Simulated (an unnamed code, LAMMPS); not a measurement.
## Amorphous 68SiO2-28Y2O3-4Na2O (mol %) (89 atoms): a reference run and its variants

Density of this cell: 3.44 g/cm³. The cell holds 89 atoms: 17 Si, 14 Y, 2 Na and 56 O. Its edges and angles: a = 10.870 Å, b = 10.870 Å, c = 10.870 Å, α = 90.0°, β = 90.0°, γ = 90.0°. 89 atoms (17 Si, 14 Er, 2 Na, 56 O) placed at random at 4.73 g/cm³, melted at 5000 K for 10 ps at fixed volume with the Morse and Coulomb pair potential with partial charges (Pedone, Malavasi, Menziani, Cormack and Segre, J. Phys. Chem. B 110, 11780 (2006)). Quenched from 5000 K to 300 K at 10 K/ps and fixed volume, held 10 ps at zero pressure, then minimised at fixed cell. Then Er was replaced by Y and the cell scaled by 1.01 (the potential has no terms for the new elements, so the cell is a start for a DFT relaxation).

Geometry: as in the input.

Reference run: Kohn-Sham DFT, PBE, PAW (set soft_2), plane waves (unnamed code), cutoff 420 eV, Γ point, fixed occupations.

| Property | Result |
| --- | --- |
| r.m.s. force component | 0.7422 eV/Å |
| pressure | -0.1706 GPa |
| gap (highest filled to lowest empty level) | 3.335 eV |
| SCF cycles | 10 |
| time | 22 s on 4 threads of Arm Neoverse V2, shared host |

Variants, in no order:
A. functional LDA
B. support functions high
C. cutoff 300 eV
D. cutoff 200 eV
E. k-mesh 2×2×2

**Question.** Rank the variants by how far their forces lie from the reference's, least first.

B, E, C, A, D.

| variant | Δ force, r.m.s. (meV/Å) | share of r.m.s. force (%) |
| --- | --- | --- |
| B. support functions high | 0.424 | 0.0571 |
| E. k-mesh 2×2×2 | 5.32 | 0.717 |
| C. cutoff 300 eV | 14.6 | 1.97 |
| A. functional LDA | 137 | 18.5 |
| D. cutoff 200 eV | 346 | 46.6 |

[Hosts, paths, dates, database ids (printed as entryN), source tags and the programs' standing remarks are cut or masked in the printed files.]
